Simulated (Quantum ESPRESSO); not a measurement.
**Cr (Chromium): parallel and opposed starts**

Several magnetic starts are tried on Cr (Chromium).

Main program and level: Quantum ESPRESSO 7.5; PBE; plane waves, collinear spin, no spin–orbit coupling.

### Step 1. Set-up

Symmetry: Im-3m, No. 229, cubic system. The conventional cell has a = 2.884 Å, b = 2.884 Å, c = 2.884 Å, α = 90.00°, β = 90.00°, γ = 90.00°. Nearest to Cr lie 8 Cr at 2.50 Å.

### Step 2. Which atoms carry moments

One run in the crystal's own cell, under PBE, Quantum ESPRESSO with GBRV potentials, shows which elements keep a moment. Transition or f elements with 0.3 μB or more enter the spin model; moments induced on other atoms do not.

The input, pw.in:

```
&control
  calculation = 'scf'
  prefix = 'pw'
  outdir = './tmp/'
  pseudo_dir = './pseudo/'
  verbosity = 'low'
/
&system
  ibrav = 0
  nat = 1
  ntyp = 1
  ecutwfc = 45
  ecutrho = 360
  nbnd = 16
  occupations = 'smearing'
  smearing = 'fd'
  degauss = 0.00734986
  nspin = 2
  starting_magnetization(1) = 0.1786
/
&electrons
  conv_thr = 2.5e-09
  electron_maxstep = 120
  mixing_beta = 0.3
  mixing_mode = 'plain'
/
ATOMIC_SPECIES
  Cr 51.9961 Cr.upf
CELL_PARAMETERS angstrom
  -1.44195000 1.44195000 1.44195000
  1.44195000 -1.44195000 1.44195000
  1.44195000 1.44195000 -1.44195000
ATOMIC_POSITIONS crystal
  Cr 0.00000000 0.00000000 0.00000000
K_POINTS automatic
  18 18 18 0 0 0
```

Command:

```console
> OMP_NUM_THREADS=1 mpirun -n 8 pw.x -nk 8 -in pw.in > pw.out
```

The program printed:

```text
Program PWSCF v.7.5 starts
[...]
unit-cell volume          =      80.9296 (a.u.)^3
     number of atoms/cell      =            1
[...]
number of electrons       =        14.00
     number of Kohn-Sham states=           16
     kinetic-energy cutoff     =      45.0000  Ry
     charge density cutoff     =     360.0000  Ry
     scf convergence threshold =      2.5E-09
[...]
Exchange-correlation=  SLA  PW   PBX  PBC
[...]
atomic species   magnetization
[...]
48 Sym. Ops., with inversion, found
[...]
number of k points=   195  Fermi-Dirac smearing, width (Ry)=  0.0073
[...]
iteration #  1     ecut=    45.00 Ry     beta= 0.30
[...]
total energy              =    -175.20351263 Ry
     estimated scf accuracy    <       2.21924833 Ry
     total magnetization       =     0.41 Bohr mag/cell
     absolute magnetization    =     0.42 Bohr mag/cell
     iteration #  2     ecut=    45.00 Ry     beta= 0.30
[...]
total energy              =    -175.44863521 Ry
     estimated scf accuracy    <       0.11417723 Ry
     total magnetization       =     0.56 Bohr mag/cell
     absolute magnetization    =     0.58 Bohr mag/cell
     iteration #  3     ecut=    45.00 Ry     beta= 0.30
[...]
total energy              =    -175.48177620 Ry
     estimated scf accuracy    <       0.02346857 Ry
     total magnetization       =     0.48 Bohr mag/cell
     absolute magnetization    =     0.50 Bohr mag/cell
[...]
total energy              =    -175.49327819 Ry
[...]
iteration # 12     ecut=    45.00 Ry     beta= 0.30
[...]
total energy              =    -175.49327822 Ry
     estimated scf accuracy    <          4.1E-09 Ry
     total magnetization       =     0.00 Bohr mag/cell
     absolute magnetization    =     0.00 Bohr mag/cell
     iteration # 13     ecut=    45.00 Ry     beta= 0.30
[...]
Magnetic moment per site  (integrated on atomic sphere of radius R)
     atom   1 (R=0.413)  charge= 12.2468  magn=  0.0000
     End of self-consistent calculation
     Number of k-points >= 100: set verbosity='high' to print the bands.
     the Fermi energy is    18.6575 ev
!    total energy              =    -175.49327822 Ry
     estimated scf accuracy    <          2.4E-10 Ry
     smearing contrib. (-TS)   =      -0.00195459 Ry
     internal energy E=F+TS    =    -175.49132363 Ry
     The total energy is F=E-TS. E is the sum of the following terms:
     one-electron contribution =     -59.60549930 Ry
     hartree contribution      =      37.40117005 Ry
     xc contribution           =     -22.40288478 Ry
     ewald contribution        =    -130.88410961 Ry
     total magnetization       =     0.00 Bohr mag/cell
     absolute magnetization    =     0.00 Bohr mag/cell
     convergence has been achieved in  13 iterations
=------------------------------------------------------------------------------=
   JOB DONE.
=------------------------------------------------------------------------------=
```

It took 7.5 s on 8 MPI ranks of AMD EPYC 7B13 (Zen 3), shared host; peak memory 0.51 GiB.

No atom keeps a moment above 0.05 μB.

The run ends non-magnetic; no element reaches 0.3 μB.

### Step 3. Parallel start

The parallel start is run again with a narrower occupation width, which is kinder to small moments.

pw.in: that of step 2 with these lines changed.

```diff
@@ -16,3 +16,3 @@
   smearing = 'fd'
-  degauss = 0.00734986
+  degauss = 0.00587989
   nspin = 2
```

The program printed:

```text
[banner, memory and clock lines left out]
Program PWSCF v.7.5 starts
[...]
unit-cell volume          =      80.9296 (a.u.)^3
     number of atoms/cell      =            1
[...]
number of electrons       =        14.00
     number of Kohn-Sham states=           16
     kinetic-energy cutoff     =      45.0000  Ry
     charge density cutoff     =     360.0000  Ry
     scf convergence threshold =      2.5E-09
[...]
Exchange-correlation=  SLA  PW   PBX  PBC
[...]
atomic species   magnetization
[...]
48 Sym. Ops., with inversion, found
[...]
number of k points=   195  Fermi-Dirac smearing, width (Ry)=  0.0059
[...]
iteration #  1     ecut=    45.00 Ry     beta= 0.30
[...]
total energy              =    -175.20295161 Ry
     estimated scf accuracy    <       2.22015647 Ry
     total magnetization       =     0.41 Bohr mag/cell
     absolute magnetization    =     0.42 Bohr mag/cell
     iteration #  2     ecut=    45.00 Ry     beta= 0.30
[...]
total energy              =    -175.44806458 Ry
     estimated scf accuracy    <       0.11491844 Ry
     total magnetization       =     0.55 Bohr mag/cell
     absolute magnetization    =     0.57 Bohr mag/cell
     iteration #  3     ecut=    45.00 Ry     beta= 0.30
[...]
total energy              =    -175.48155037 Ry
     estimated scf accuracy    <       0.02383736 Ry
     total magnetization       =     0.47 Bohr mag/cell
     absolute magnetization    =     0.49 Bohr mag/cell
[...]
total energy              =    -175.49292648 Ry
[...]
iteration # 12     ecut=    45.00 Ry     beta= 0.30
[...]
total energy              =    -175.49292651 Ry
     estimated scf accuracy    <          3.2E-09 Ry
     total magnetization       =     0.00 Bohr mag/cell
     absolute magnetization    =     0.00 Bohr mag/cell
     iteration # 13     ecut=    45.00 Ry     beta= 0.30
[...]
Magnetic moment per site  (integrated on atomic sphere of radius R)
     atom   1 (R=0.413)  charge= 12.2464  magn=  0.0000
     End of self-consistent calculation
     Number of k-points >= 100: set verbosity='high' to print the bands.
     the Fermi energy is    18.6631 ev
!    total energy              =    -175.49292652 Ry
     estimated scf accuracy    <          4.1E-10 Ry
     smearing contrib. (-TS)   =      -0.00125145 Ry
     internal energy E=F+TS    =    -175.49167506 Ry
     The total energy is F=E-TS. E is the sum of the following terms:
     one-electron contribution =     -59.60328432 Ry
     hartree contribution      =      37.39818293 Ry
     xc contribution           =     -22.40246407 Ry
     ewald contribution        =    -130.88410961 Ry
     total magnetization       =     0.00 Bohr mag/cell
     absolute magnetization    =     0.00 Bohr mag/cell
     convergence has been achieved in  13 iterations
```

The job ended after 7.4 s (8 MPI ranks; peak memory 0.51 GiB; 57 s of CPU time).

No atom keeps a moment above 0.05 μB.

The run ends non-magnetic.

### Step 4. Compensated q=(1/2,1/2,1/2) +− start

Some crystals lose a parallel moment but keep an opposed one, so this pattern is tried.

The input, pw.in:

```
&control
  calculation = 'scf'
  prefix = 'pw'
  outdir = './tmp/'
  pseudo_dir = './pseudo/'
  verbosity = 'low'
/
&system
  ibrav = 0
  nat = 2
  ntyp = 2
  ecutwfc = 45
  ecutrho = 360
  nbnd = 25
  occupations = 'smearing'
  smearing = 'fd'
  degauss = 0.00587989
  nspin = 2
  starting_magnetization(1) = 0.1786
  starting_magnetization(2) = -0.1786
/
&electrons
  conv_thr = 5.0e-09
  electron_maxstep = 120
  mixing_beta = 0.3
  mixing_mode = 'plain'
/
ATOMIC_SPECIES
  Cr1 51.9961 Cr.upf
  Cr2 51.9961 Cr.upf
CELL_PARAMETERS angstrom
  -2.88390000 2.88390000 2.88390000
  0.00000000 0.00000000 2.88390000
  0.00000000 2.88390000 0.00000000
ATOMIC_POSITIONS crystal
  Cr1 0.00000000 0.00000000 0.00000000
  Cr2 0.50000000 0.00000000 0.00000000
K_POINTS automatic
  18 18 18 0 0 0
```

The program printed:

```text
[banner, memory and clock lines left out]
Program PWSCF v.7.5 starts
[...]
unit-cell volume          =     161.8591 (a.u.)^3
     number of atoms/cell      =            2
[...]
number of electrons       =        28.00
     number of Kohn-Sham states=           25
     kinetic-energy cutoff     =      45.0000  Ry
     charge density cutoff     =     360.0000  Ry
[...]
internal energy E=F+TS    =    -350.98861829 Ry
     The total energy is F=E-TS. E is the sum of the following terms:
     one-electron contribution =    -119.34193998 Ry
     hartree contribution      =      75.02396018 Ry
     xc contribution           =     -44.90241927 Ry
     ewald contribution        =    -261.76821922 Ry
     total magnetization       =     0.00 Bohr mag/cell
     absolute magnetization    =     2.59 Bohr mag/cell
     convergence has been achieved in  13 iterations
[key lines of the parts left out:]
!    total energy              =    -350.98969176 Ry
the Fermi energy is    18.6448 ev
```

Run time: 25 s. Hardware: 8 MPI ranks; peak memory 0.71 GiB; 3.2 min of CPU time.

Spin moment in the sphere by atom:

```csv
atom,spin moment in the sphere (μB)
Cr1,1.21
Cr2,-1.21
```

The run ends antiferromagnetic.

### Step 5. Compensated q=(0,0,1/2) +− start

Some crystals lose a parallel moment but keep an opposed one, so this pattern is tried.

This run holds the same structure in another cell (a 4.995 → 2.498 Å, b 2.884 → 2.498 Å, c 2.884 → 4.995 Å, α 90.0 → 109.5°, β 54.7 → 109.5°, γ 54.7 → 109.5°).

pw.in: that of step 4 with these lines changed.

```diff
@@ -31,9 +31,9 @@
 CELL_PARAMETERS angstrom
-  -2.88390000 2.88390000 2.88390000
-  0.00000000 0.00000000 2.88390000
-  0.00000000 2.88390000 0.00000000
+  -1.44195000 1.44195000 1.44195000
+  1.44195000 -1.44195000 1.44195000
+  2.88390000 2.88390000 -2.88390000
 ATOMIC_POSITIONS crystal
   Cr1 0.00000000 0.00000000 0.00000000
-  Cr2 0.50000000 0.00000000 0.00000000
+  Cr2 0.00000000 0.00000000 0.50000000
 K_POINTS automatic
-  18 18 18 0 0 0
+  18 18 9 0 0 0
```

The program printed:

```text
[banner, memory and clock lines left out]
Program PWSCF v.7.5 starts
[...]
unit-cell volume          =     161.8591 (a.u.)^3
     number of atoms/cell      =            2
[...]
number of electrons       =        28.00
     number of Kohn-Sham states=           25
     kinetic-energy cutoff     =      45.0000  Ry
     charge density cutoff     =     360.0000  Ry
[...]
internal energy E=F+TS    =    -350.98335021 Ry
     The total energy is F=E-TS. E is the sum of the following terms:
     one-electron contribution =    -119.20621137 Ry
     hartree contribution      =      74.79593666 Ry
     xc contribution           =     -44.80485629 Ry
     ewald contribution        =    -261.76821922 Ry
     total magnetization       =    -0.00 Bohr mag/cell
     absolute magnetization    =     0.00 Bohr mag/cell
     convergence has been achieved in  19 iterations
[key lines of the parts left out:]
!    total energy              =    -350.98585303 Ry
the Fermi energy is    18.6632 ev
```

The job ended after 61 s (8 MPI ranks; peak memory 0.88 GiB).

No atom keeps a moment above 0.05 μB.

The run ends non-magnetic.

### Step 6. What came out

* start “parallel +”: non-magnetic, largest moment 0 μB, 31.0 meV an atom
* start “compensated q=(1/2,1/2,1/2) +−”: antiferromagnetic, largest moment 1.21 μB, 0.0 meV an atom
* start “compensated q=(0,0,1/2) +−”: non-magnetic, largest moment 0 μB, 31.0 meV an atom

**Reading.** Cr (Chromium) kept no moment of 0.3 μB in the first parallel run. Of the further starts the lowest ends antiferromagnetic, with moments up to 1.21 μB. Energies are taken at zero occupation width, and those of different cells carry their own mesh errors.

[Logs and program files are shortened in this print: banners, set-up blocks, solver, clock and traceback lines can be left out without a mark of their own.]

[Logs are printed without paths, hosts, clocks, repeated set-up lines and the standing remarks that a program may print on its own settings, such as how far it seeks lower states.]

[Hosts, paths, dates, database ids (printed as entryN), source tags and the programs' standing remarks are cut or masked in the printed files.]

[Where a cell is said to come from a database of computed structures, the database is the Materials Project.]
